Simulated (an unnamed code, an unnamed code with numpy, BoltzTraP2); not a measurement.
# CdTe: band edges, effective masses and transport, part 4 of 4

Wanted: the gap, valleys, effective masses and constant-relaxation-time transport of CdTe.

unnamed code; DFT LDA, scalar-relativistic, plane waves, PAW.

So far, gap on the ground-state mesh (eV): step 2 (a first look on a coarse mesh) 0.434; step 3 (relaxing the structure) 0.653; step 4 (tight relaxation) 0.655; step 6 (effective masses) 0.655. Also electron density-of-states mass at 300 K (m_e): step 7 (Boltzmann transport at constant relaxation time) 0.0656.

### 8. The same bands in BoltzTraP2

BoltzTraP2 reads the same dense bands, as an independent check.

This step: DFT LDA, scalar-relativistic, plane waves, PAW; rigid bands, constant relaxation time (BoltzTraP2 26.3.1).

Command:

```sh
btp2 -vv -n 2 interpolate -m 5 -e -0.1 -E 0.1 boltztrap.boltztrap
btp2 -vv -n 2 integrate interpolation.bt2 300:801:250
```

Numbers of over 12 decimals in the logs are rounded to 6 here.

What it wrote:

```text
[... loader messages cut ...]
INFO    │ successfully loaded a VASP calculation
INFO    │ Fermi energy: 0.292983
INFO    │ Number of independent second-order linear response tensors: 2
INFO    │ Nvalence (before BANDANA) = 72.0
INFO    │ BANDANA output
INFO    │ 31 0.111755 0.250521 True
INFO    │ 32 0.161073 0.264035 True
INFO    │ 33 0.182582 0.277754 True
INFO    │ 34 0.203282 0.280952 True
INFO    │ 35 0.208277 0.280952 True
INFO    │ 36 0.305010 0.408876 True
INFO    │ 37 0.336250 0.434903 True
INFO    │ Nvalence (after BANDANA chops off low and high lying bands) = 10.0
INFO    │ there are 185 irreducible k points in the input
INFO    │ 925 irreducible k points have been requested
INFO    │ 24 unique rotations
INFO    │ 22200 total k points in the sphere
INFO    │ 1139 irreducible k points have been generated
INFO    │ the interpolation took 0.26 s
INFO    │ about to save the results to <dir>
INFO    │ saving the results took 0.081 s
INFO    │ successfully loaded a BT2 calculation
INFO    │ Fermi energy: 0.292983
INFO    │ sucessfully loaded interpolation.bt2
INFO    │ rebuilding the bands took 0.48 s
INFO    │ computing the DOS took 0.317 s
INFO    │ smoothing the DOS took 0.000932 s
INFO    │ Temperatures: [300. 550. 800.]
INFO    │ Fermi level from DFT: 0.292983
INFO    │ Refined Fermi level: 0.292932
INFO    │ Intrinsic chemical potential for each T: [0.29293181 0.29293181 0.29855682]
INFO    │ Chemical potentials: [0.13552948 0.1360043  0.13647911 0.13695393 0.13742875 0.13790357
INFO    │  ...
INFO    │ computing the FD moments took 0.313 s
INFO    │ trace output file: interpolation.trace
INFO    │ conductivity/seebeck output file: interpolation.condtens
INFO    │ Hall coefficient output file: interpolation.halltens
INFO
```

Wall time 7.3 s (2 threads of Arm Neoverse N1, shared host); peak memory 0.78 GiB.

Resolved: 1.6 or more steps of the interpolation mesh to the thermal or Fermi wavevector, and some 400 points in the thermal shell; interpolated between the rows of .condtens and .halltens to the stated doping; y agrees with x. Transport, by row:

```
T (K)  doping (cm^-3, + holes)  mu - E_VBM (eV)  S x (uV/K)  S z (uV/K)  sigma/tau x (1/(Ω m s))  sigma/tau z (1/(Ω m s))  kappa_e/tau x (W/(m K s))  kappa_e/tau z (W/(m K s))  R_H xyz, B along z (cm³/C)  resolved by the mesh
  300                 -1.00e21            1.948       -27.7         -41                  7.68e19                  6.22e19                    6.78e14                    5.17e14                    -0.00766                   yes
  300                 -3.00e20            1.631       -22.7       -15.1                  3.11e19                  3.26e19                    2.28e14                    2.26e14                     -0.0226                    no
  300                 -1.00e20            1.326       -43.4       -41.8                  1.31e19                  1.54e19                    1.06e14                    1.37e14                      -0.067                    no
  300                 -3.00e19            1.038         -45       -30.4                  7.21e18                  7.38e18                    3.90e13                    5.01e13                      -0.187                    no
  300                 -1.00e19           0.8737       -59.6      -110.4                  3.21e18                  2.36e18                    1.80e13                    2.21e13                      -0.555                    no
  300                 -1.00e18           0.7025      -154.3      -189.9                  4.57e17                  4.26e17                    1.76e12                    1.74e12                       -5.23                    no
  300                  1.00e18           0.0932       514.6       520.7                  3.90e16                  2.56e16                    2.11e11                    1.63e11                          10                   yes
  300                  1.00e19           0.0312       317.4       325.9                  3.89e17                  2.55e17                    2.16e12                    1.65e12                       0.997                   yes
  300                  3.00e19          -0.0025       226.7       238.3                  1.16e18                  7.61e17                    6.73e12                    5.02e12                       0.326                   yes
  300                  1.00e20          -0.0512       140.7       154.3                  3.73e18                  2.56e18                    2.32e13                    1.77e13                      0.0906                    no
  300                  3.00e20          -0.1202          82        99.1                  1.03e19                  7.91e18                    7.15e13                    5.83e13                      0.0284                   yes
  300                  1.00e21          -0.2537        46.6        47.9                  3.27e19                  3.08e19                    2.26e14                    2.15e14                     0.00927                   yes
  550                 -1.00e21            1.931       -47.5       -61.4                  8.09e19                  6.43e19                    1.21e15                    1.00e15                    -0.00707                   yes
  550                 -3.00e20            1.622       -42.1         -21                  3.10e19                  3.16e19                    4.41e14                    4.27e14                     -0.0223                   yes
  550                 -1.00e20            1.316       -34.3       -32.9                  1.38e19                  1.68e19                    1.96e14                    2.41e14                     -0.0647                    no
  550                 -3.00e19            1.028       -51.5       -43.8                  6.42e18                  7.18e18                    7.69e13                    9.71e13                      -0.209                    no
  550                 -1.00e19           0.8587         -87      -104.8                  2.82e18                  2.84e18                    3.17e13                    3.77e13                       -0.62                    no
  550                 -1.00e18           0.6643      -231.7      -241.1                  3.54e17                  3.72e17                    3.43e12                    3.22e12                       -6.23                    no
  550                  1.00e18           0.2145       599.4       619.3                  3.64e16                  2.64e16                    4.42e11                    3.80e11                        9.21                   yes
  550                  1.00e19           0.1038       403.7       424.5                  3.62e17                  2.64e17                    3.93e12                    3.28e12                       0.925                   yes
  550                  3.00e19           0.0481       311.5       332.6                  1.08e18                  7.95e17                    1.19e13                    9.87e12                       0.306                   yes
  550                  1.00e20          -0.0209       216.3       237.7                  3.52e18                  2.68e18                    4.00e13                    3.34e13                      0.0895                   yes
  550                  3.00e20          -0.1034       142.7       161.9                  1.01e19                  8.35e18                    1.21e14                    1.03e14                       0.029                   yes
  550                  1.00e21           -0.246        81.3        88.7                  3.22e19                  3.05e19                    3.93e14                    3.70e14                     0.00902                   yes
  800                 -1.00e21            1.909       -68.2       -77.9                  7.99e19                  6.47e19                    1.76e15                    1.52e15                    -0.00699                   yes
  800                 -3.00e20            1.606       -61.4       -35.7                  3.09e19                  3.11e19                    6.81e14                    6.63e14                     -0.0223                   yes
  800                 -1.00e20            1.303       -49.1       -46.2                  1.38e19                  1.69e19                    2.89e14                    3.29e14                     -0.0648                    no
  800                 -3.00e19            1.015         -72       -73.5                  6.13e18                  7.05e18                    1.10e14                    1.31e14                      -0.216                    no
  800                 -1.00e19           0.8379      -120.8      -130.3                  2.62e18                  2.83e18                    4.23e13                    4.81e13                      -0.645                    no
  800                 -1.00e18           0.6139      -279.6      -285.9                  3.22e17                  3.42e17                    5.63e12                    5.84e12                       -6.29                    no
  800                  1.00e18            0.352       416.2       373.7                  4.39e16                  3.72e16                    9.14e12                    9.39e12                       -2.91                   yes
  800                  1.00e19           0.1939       458.2       479.1                  3.46e17                  2.77e17                    6.58e12                    5.90e12                       0.884                   yes
  800                  3.00e19           0.1155       367.9       389.4                  1.03e18                  8.32e17                    1.69e13                    1.45e13                       0.299                   yes
  800                  1.00e20           0.0233       269.5       290.2                  3.40e18                  2.80e18                    5.52e13                    4.75e13                      0.0892                   yes
  800                  3.00e20          -0.0768       187.4       204.9                  9.92e18                  8.62e18                    1.65e14                    1.44e14                      0.0295                   yes
  800                  1.00e21          -0.2329       112.1       120.7                  3.17e19                  3.03e19                    5.46e14                    5.08e14                     0.00894                   yes
```

Where its mesh resolves the carriers it lies within 4 µV/K of the own sums, in the mean over directions.

### 9. Transport again, with the gap or the interpolation changed

Another number of star functions tests whether the interpolation has settled.

This step: DFT LDA, scalar-relativistic, plane waves, PAW (unnamed code with numpy post-processing).

Numbers from this step:

- electron density-of-states mass at 300 K: 0.0644 m_e, all valleys; rough where light

Mean of the diagonal. Seebeck coefficient against n-type doping:

```
n-type doping (cm^-3)  300 K (μV/K)  600 K (μV/K)  900 K (μV/K)
               1.0e17          -337          -426          -296
               1.0e18             -          -244          -284
               3.0e18             -          -163          -214
               1.0e19         -48.9         -95.1          -136
               3.0e19           -28           -56         -84.1
               1.0e20         -16.2         -33.9         -54.7
               3.0e20         -20.4         -39.5             -
               1.0e21         -32.3             -             -
```

Mean of the diagonal. Seebeck coefficient against p-type doping:

```
p-type doping (cm^-3)  300 K (μV/K)  600 K (μV/K)  900 K (μV/K)
               1.0e17           718           358          -262
               1.0e18           520           616           114
               3.0e18           426           528           460
               1.0e19           324           426           474
               3.0e19           234           333           392
               1.0e20           146           236           293
               3.0e20          89.4           159           208
               1.0e21          48.5          90.7           126
```

The hot, lightly doped rows show conduction by both carriers. Its onset is set by the gap, which a semilocal level does not get right.

Settings: bands on 18×18×8 points, 2748 star functions (12 a point), sums on 135×135×72; no shift of the gap.

For p-type 1e18 cm⁻³ at 900 K the Seebeck coefficient goes from 112 to 114 µV/K.

### 10. Outcome

* gap: 0.655 eV, direct
* valence-band maximum: Γ
* conduction-band minimum: Γ
* electron masses (mₑ): 0.0525, 0.0561, 0.0561
* hole masses along [100], from the top branch down (mₑ): 1.11, 0.0558, 0.578
* hole masses along [001], from the top branch down (mₑ): 1.1, 1.1, 0.0495
* Seebeck coefficient at 300 K, p-type 1e19 cm⁻³ (x, y, z): 320, 320, 330 µV/K

In words: CdTe has a direct gap of 0.65 eV at this level, from Γ to Γ, with conductivity masses of 0.055 mₑ (from the curvature) for electrons and 0.81 mₑ (thermal average) for holes. The conduction valley is nearly isotropic. It turns non-parabolic quickly (1.4 per eV), so the mass rises with filling. The valence top is 2-fold degenerate, so holes have several branches whose masses depend on direction. At 1e20 cm⁻³ and 300 K the power factor over τ is larger for holes, by a factor of 16; equal relaxation times are assumed, which favours heavy bands. At low doping and high temperature, carriers excited across this gap cut the Seebeck coefficient and raise the Lorenz number. BoltzTraP2 and the finer own interpolation differ by 2 µV/K in the median over 6 shared points, 3 at most. In a two-band k·p picture mₑ/m* = 1 + E_P/E_g, which gives a Kane energy of 11 eV: the mass scales with the gap, so a level that opens the gap makes the electrons heavier. Between 1e17 and 1e18 cm⁻³ the Seebeck coefficient of holes falls by 198 µV/K, the (k/e) ln 10 = 198 µV/K a decade of a non-degenerate gas. The Lorenz number goes from 1.89 there (1.86 for one parabolic band at constant τ) to 2.35 at 1e21 cm⁻³, near the degenerate limit of 2.44, in 1e-8 V²/K². Semilocal functionals usually give gaps that are too small, and light masses that are too light along with them. Spin–orbit coupling is left out, which can shift and split bands of the heavier elements.

[Launcher and loader lines and one remark on files are left out of these logs.]

[Logs are printed without paths, hosts, clocks, repeated set-up lines and the standing remarks that a program may print on its own settings, such as how far it seeks lower states.]

[Hosts, paths, dates, database ids (printed as entryN), source tags and the programs' standing remarks are cut or masked in the printed files.]
